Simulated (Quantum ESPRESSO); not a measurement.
# Bands by layer and vacuum level of monolayer T-CdI2, part 3 of 5

Aim: the bands that angle-resolved photoemission would see on monolayer T-CdI2, and the vacuum level. Spin–orbit coupling is left out of the bands unless a step names it.

Quantum ESPRESSO 7.5; DFT, PBEsol, plane waves, ultrasoft GBRV pseudopotentials, scalar-relativistic.

So far, gap on the k-mesh (eV): step 2 (the crystal that the slab is cut from) 2.31.

## 4. Self-consistent run

The self-consistent run comes first.

Input file scf.in:

```
&control
  calculation = 'scf'
  prefix = 'pes'
  outdir = './tmp'
  pseudo_dir = './pp'
  tprnfor = .true.
/
&system
  ibrav = 0
  nat = 3
  ntyp = 2
  ecutwfc = 40.0
  ecutrho = 200.0
  occupations = 'smearing'
  nbnd = 21
  smearing = 'fd'
  degauss = 0.00147
/
&electrons
  conv_thr = 1.8e-08
  mixing_beta = 0.3
  electron_maxstep = 120
  mixing_mode = 'local-TF'
/
ATOMIC_SPECIES
I 126.9045 i_pbesol_v1.uspp.F.UPF
Cd 112.4140 cd_pbesol_v1.uspp.F.UPF
CELL_PARAMETERS angstrom
 4.244000150 0.000000000 0.000000000
 -2.122000080 3.675410230 0.000000000
 0.000000000 0.000000000 18.418527770
ATOMIC_POSITIONS crystal
I 0.333333330 0.666666670 0.591561480
Cd 0.000000000 0.000000000 0.500000000
I 0.666666670 0.333333330 0.408438520
K_POINTS automatic
6 6 1 0 0 0
```

Command:

```
$ OMP_NUM_THREADS=1 mpirun -n 4 pw.x -nk 4 -in scf.in > scf.out
```

Output:

```text
[banner, memory and clock lines left out]
Program PWSCF v.7.5 starts

          URL

     Message from routine setup:
     using ibrav=0 with symmetry is DISCOURAGED, use correct ibrav instead

     G-vector sticks info

     bravais-lattice index     =            0
     lattice parameter (alat)  =       8.0200  a.u.
     unit-cell volume          =    1938.7987 (a.u.)^3
     number of atoms/cell      =            3
     number of atomic types    =            2
     number of electrons       =        26.00
     number of Kohn-Sham states=           21
     kinetic-energy cutoff     =      40.0000  Ry
     charge density cutoff     =     200.0000  Ry
     scf convergence threshold =      1.8E-08
     mixing beta               =       0.3000
     number of iterations used =            8  local-TF  mixing
     Exchange-correlation= SLA  PW   PSX  PSC
                           (   1   4  10   8   0   0   0)

     celldm(1)=   8.019998  celldm(2)=   0.000000  celldm(3)=   0.000000
     celldm(4)=   0.000000  celldm(5)=   0.000000  celldm(6)=   0.000000

     crystal axes: (cart. coord. in units of alat)
               a(1) = (   1.000000   0.000000   0.000000 )
               a(2) = (  -0.500000   0.866025   0.000000 )
               a(3) = (   0.000000   0.000000   4.339898 )

     reciprocal axes: (cart. coord. in units 2 pi/alat)
               b(1) = (  1.000000  0.577351 -0.000000 )
               b(2) = (  0.000000  1.154701  0.000000 )
               b(3) = (  0.000000 -0.000000  0.230420 )

     PseudoPot. # 1 for I  read from file:
     ./pp/i_pbesol_v1.uspp.F.UPF
     Pseudo is Ultrasoft + core correction, Zval =  7.0
     Generated by new atomic code, or converted to UPF format
     Using radial grid of  893 points,  6 beta functions with:
                l(1) =   0
                l(2) =   0
                l(3) =   1
                l(4) =   1
                l(5) =   2
                l(6) =   2
     Q(r) pseudized with  8 coefficients,  rinner =    1.500   1.500   1.500
                                                       1.500   1.500

     PseudoPot. # 2 for Cd read from file:
     ./pp/cd_pbesol_v1.uspp.F.UPF
     Pseudo is Ultrasoft + core correction, Zval = 12.0
     Generated by new atomic code, or converted to UPF format
     Using radial grid of  889 points,  6 beta functions with:
                l(1) =   0
                l(2) =   0
                l(3) =   1
                l(4) =   1
                l(5) =   2
                l(6) =   2
     Q(r) pseudized with  6 coefficients,  rinner =    1.000   1.000   1.000
                                                       1.000   1.000

     atomic species   valence    mass     pseudopotential
     I                 7.00   126.90450     I ( 1.00)
     Cd               12.00   112.41400     Cd( 1.00)

     12 Sym. Ops., with inversion, found

   Cartesian axes

     site n.     atom                  positions (alat units)
         1        I      tau(   1) = (  -0.0000000   0.5773500   2.5673165  )
         2        Cd     tau(   2) = (   0.0000000   0.0000000   2.1699490  )
         3        I      tau(   3) = (   0.5000000   0.2886750   1.7725815  )

     number of k points=     7  Fermi-Dirac smearing, width (Ry)=  0.0015
                       cart. coord. in units 2pi/alat
        k(    1) = (   0.0000000   0.0000000   0.0000000), wk =   0.0555556
        k(    2) = (   0.0000000   0.1924502   0.0000000), wk =   0.3333333
        k(    3) = (   0.0000000   0.3849004   0.0000000), wk =   0.3333333
        k(    4) = (   0.0000000  -0.5773505   0.0000000), wk =   0.1666667
        k(    5) = (   0.1666667   0.2886753   0.0000000), wk =   0.3333333
        k(    6) = (   0.1666667   0.4811254   0.0000000), wk =   0.6666667
        k(    7) = (   0.3333333   0.5773505   0.0000000), wk =   0.1111111

     Dense  grid:    92509 G-vectors     FFT dimensions: (  40,  40, 160)

     Smooth grid:    66063 G-vectors     FFT dimensions: (  36,  36, 144)

     Check: negative core charge=   -0.000002

     Initial potential from superposition of free atoms

     starting charge      25.4998, renormalised to      26.0000

     negative rho (up, down):  2.114E-02 0.000E+00
     Starting wfcs are   17 randomized atomic wfcs +    4 random wfcs

     per-process dynamical memory:    67.7 Mb

     Self-consistent Calculation

     iteration #  1     ecut=    40.00 Ry     beta= 0.30
     Davidson diagonalization with overlap
     ethr =  1.00E-02,  avg # of iterations =  8.7

     Threshold (ethr) on eigenvalues was too large:
     Diagonalizing with lowered threshold

     Davidson diagonalization with overlap
     ethr =  9.86E-05,  avg # of iterations =  5.7

     negative rho (up, down):  2.059E-02 0.000E+00

     total energy              =    -244.86670677 Ry
     estimated scf accuracy    <       0.02844333 Ry

     iteration #  2     ecut=    40.00 Ry     beta= 0.30
     Davidson diagonalization with overlap
     ethr =  1.09E-04,  avg # of iterations =  1.0

     negative rho (up, down):  1.991E-02 0.000E+00

     total energy              =    -244.85893757 Ry
     estimated scf accuracy    <       0.01801464 Ry

     iteration #  3     ecut=    40.00 Ry     beta= 0.30
     Davidson diagonalization with overlap
     ethr =  6.93E-05,  avg # of iterations =  2.0

     negative rho (up, down):  2.044E-02 0.000E+00

     total energy              =    -244.86185523 Ry
     estimated scf accuracy    <       0.00058665 Ry

     iteration #  4     ecut=    40.00 Ry     beta= 0.30
     Davidson diagonalization with overlap
     ethr =  2.26E-06,  avg # of iterations =  7.6

     negative rho (up, down):  2.100E-02 0.000E+00

     total energy              =    -244.86184648 Ry
     estimated scf accuracy    <       0.00024067 Ry

     iteration #  5     ecut=    40.00 Ry     beta= 0.30
     Davidson diagonalization with overlap
     ethr =  9.26E-07,  avg # of iterations =  2.4

     negative rho (up, down):  2.090E-02 0.000E+00

     total energy              =    -244.86186168 Ry
     estimated scf accuracy    <       0.00007343 Ry

     iteration #  6     ecut=    40.00 Ry     beta= 0.30
     Davidson diagonalization with overlap
     ethr =  2.82E-07,  avg # of iterations =  1.3

     negative rho (up, down):  2.055E-02 0.000E+00

     total energy              =    -244.86186142 Ry
     estimated scf accuracy    <       0.00005421 Ry

     iteration #  7     ecut=    40.00 Ry     beta= 0.30
     Davidson diagonalization with overlap
     ethr =  2.08E-07,  avg # of iterations =  3.0

     negative rho (up, down):  2.060E-02 0.000E+00

     total energy              =    -244.86186808 Ry
     estimated scf accuracy    <       0.00002147 Ry

     iteration #  8     ecut=    40.00 Ry     beta= 0.30
     Davidson diagonalization with overlap
     ethr =  8.26E-08,  avg # of iterations =  1.1

     negative rho (up, down):  2.095E-02 0.000E+00

     total energy              =    -244.86186531 Ry
     estimated scf accuracy    <       0.00001290 Ry

     iteration #  9     ecut=    40.00 Ry     beta= 0.30
     Davidson diagonalization with overlap
     ethr =  4.96E-08,  avg # of iterations =  2.0

     negative rho (up, down):  2.089E-02 0.000E+00

     total energy              =    -244.86186802 Ry
     estimated scf accuracy    <       0.00000041 Ry

     iteration # 10     ecut=    40.00 Ry     beta= 0.30
     Davidson diagonalization with overlap
     ethr =  1.58E-09,  avg # of iterations =  4.9

     negative rho (up, down):  2.091E-02 0.000E+00

     total energy              =    -244.86186845 Ry
     estimated scf accuracy    <       0.00000021 Ry

     iteration # 11     ecut=    40.00 Ry     beta= 0.30
     Davidson diagonalization with overlap
     ethr =  7.97E-10,  avg # of iterations =  2.0

     negative rho (up, down):  2.094E-02 0.000E+00

     total energy              =    -244.86186845 Ry
     estimated scf accuracy    <       0.00000004 Ry

     iteration # 12     ecut=    40.00 Ry     beta= 0.30
     Davidson diagonalization with overlap
     ethr =  1.44E-10,  avg # of iterations =  1.4

     negative rho (up, down):  2.095E-02 0.000E+00

     End of self-consistent calculation

          k = 0.0000 0.0000 0.0000 (  8171 PWs)   bands (ev):

   -14.5626 -14.0092 -10.0001 -10.0001  -9.8687  -9.7836  -9.7836  -5.8448
    -3.3404  -2.8417  -2.8417  -2.5202  -2.5202   0.3771   1.8603   3.1627
     3.4001   3.6894   3.6894   4.2767   5.4094

          k = 0.0000 0.1925 0.0000 (  8254 PWs)   bands (ev):

   -14.4325 -13.9785  -9.9803  -9.9400  -9.8408  -9.7905  -9.7788  -5.8486
    -3.8272  -3.2537  -3.1928  -3.1875  -2.5282   0.8882   2.5235   3.2060
     3.5585   3.7544   4.1150   4.7628   5.1327

          k = 0.0000 0.3849 0.0000 (  8286 PWs)   bands (ev):

   -14.1402 -13.9219  -9.9599  -9.8765  -9.7861  -9.7460  -9.7189  -6.1259
    -5.0059  -3.9989  -3.7154  -3.0023  -2.6412   0.3753   2.6317   3.6731
     4.2560   4.4810   4.4821   4.9023   5.3434

          k = 0.0000-0.5774 0.0000 (  8294 PWs)   bands (ev):

   -13.9547 -13.9155  -9.9590  -9.8875  -9.7722  -9.7182  -9.6096  -6.4278
    -5.4876  -4.0522  -3.9394  -2.9451  -2.7049  -0.0386   2.5292   3.7772
     3.8257   4.4507   5.6793   5.6985   5.9721

          k = 0.1667 0.2887 0.0000 (  8270 PWs)   bands (ev):

   -14.2198 -13.9341  -9.9535  -9.8612  -9.8102  -9.7710  -9.7575  -5.9821
    -4.5008  -4.2683  -3.4171  -3.0859  -2.8521   0.9004   3.2907   3.3091
     3.8925   4.2344   4.6290   4.8924   5.1200

          k = 0.1667 0.4811 0.0000 (  8297 PWs)   bands (ev):

   -13.9751 -13.8982  -9.9171  -9.8537  -9.7745  -9.7372  -9.6704  -6.3043
    -5.2116  -4.4516  -4.0427  -3.1587  -2.8659   0.5138   3.2849   3.7420
     4.2998   4.4214   5.1411   5.7339   5.9941

          k = 0.3333 0.5774 0.0000 (  8268 PWs)   bands (ev):

   -13.8882 -13.8882  -9.8258  -9.8258  -9.7552  -9.7398  -9.7398  -6.3173
    -4.9197  -4.9197  -4.5938  -3.0871  -3.0871   0.6748   3.6730   3.6730
     5.1510   5.3374   5.7220   5.8536   5.8536

     the Fermi energy is    -1.6646 ev

!    total energy              =    -244.86186844 Ry
     estimated scf accuracy    <       0.00000001 Ry
     smearing contrib. (-TS)   =       0.00000000 Ry
     internal energy E=F+TS    =    -244.86186844 Ry

     The total energy is F=E-TS. E is the sum of the following terms:
     one-electron contribution =    -523.88749326 Ry
     hartree contribution      =     272.31684717 Ry
     xc contribution           =    -134.81732818 Ry
     ewald contribution        =     141.52610583 Ry

     convergence has been achieved in  12 iterations

     negative rho (up, down):  2.095E-02 0.000E+00

     Forces acting on atoms (cartesian axes, Ry/au):

     atom    1 type  1   force =     0.00000000    0.00000000    0.00199865
     atom    2 type  2   force =     0.00000000    0.00000000    0.00000000
     atom    3 type  1   force =     0.00000000    0.00000000   -0.00199865

     Total force =     0.002827     Total SCF correction =     0.000105

     XML data file, charge density, pseudopotentials, collected wavefunctions

                                        0.00s GPU  (     110 calls)
```

Run time: 67 s. Hardware: 4 MPI ranks of Intel Xeon at 2.50GHz (Skylake/Cascade Lake), shared host.

Numbers from this step:

| Property | Result |
| --- | --- |
| free energy | -3331.5154 eV |

## 5. Planar potential and vacuum level

pp.x writes the bare plus Hartree potential and average.x takes its planar mean, whose flat part in the vacuum is the vacuum level.

Input file pp.in:

```
&inputpp
  prefix = 'pes'
  outdir = './tmp'
  filplot = 'v.dat'
  plot_num = 11
/
```

Input file average.in:

```
1
v.dat
1.0
400
3
3.779
```

Command:

```
$ OMP_NUM_THREADS=1 pp.x -in pp.in > pp.out
$ OMP_NUM_THREADS=1 average.x < average.in > average.out
```

Output:

```text
[banner, memory and clock lines left out]
Program POST-PROC v.7.5 starts

          URL

     ./tmp/pes.save/

     IMPORTANT: XC functional enforced from input :
     Exchange-correlation= PBESOL
                           (   1   4  10   8   0   0   0)
     Any further DFT definition will be discarded
     Please, verify this is what you really want

     G-vector sticks info

     Check: negative core charge=   -0.000002

     negative rho (up, down):  2.095E-02 0.000E+00

     Calling punch_plot, plot_num =  11
     Writing data to file  v.dat
     Message from routine chdens:
     namelist plot not found or invalid, exiting
```

Wall time 8 s (1 MPI rank).

Numbers from this step:

* ionisation potential, upper face: 6.339 eV
* upper vacuum level less the lowest empty level (Kohn–Sham affinity): 3.857 eV
* ionisation potential, lower face: 6.339 eV

From the valence-band maximum. Planar mean, electrostatic potential against z:

```tsv
z (Å)	planar mean, electrostatic potential (eV)
0.0	6.34
0.5	6.34
1.0	6.34
1.5	6.34
2.0	6.34
2.5	6.34
3.0	6.34
3.5	6.34
4.0	6.34
4.5	6.33
5.0	6.31
5.5	6.21
6.0	5.77
6.5	3.84
7.0	-3.80
7.5	-10.1
8.0	-5.91
8.5	-1.51
9.0	-3.55
9.5	-3.22
10.0	-1.57
10.5	-7.08
11.0	-9.71
11.5	-2.25
12.0	4.39
12.5	5.90
13.0	6.24
13.5	6.32
14.0	6.33
14.5	6.34
15.0	6.34
15.5	6.34
16.0	6.34
16.5	6.34
17.0	6.34
17.5	6.34
18.0	6.34
```

(Part 3 of 5 ends here.)

[Logs are printed without paths, hosts, clocks, repeated set-up lines and the standing remarks that a program may print on its own settings, such as how far it seeks lower states.]

[Hosts, paths, dates, database ids (printed as entryN), source tags and the programs' standing remarks are cut or masked in the printed files.]

[Maps of the electrostatic potential energy from the unnamed code leave out the sawtooth potential of an applied field or a dipole correction, so their vacuum need not be flat; work functions include it.]
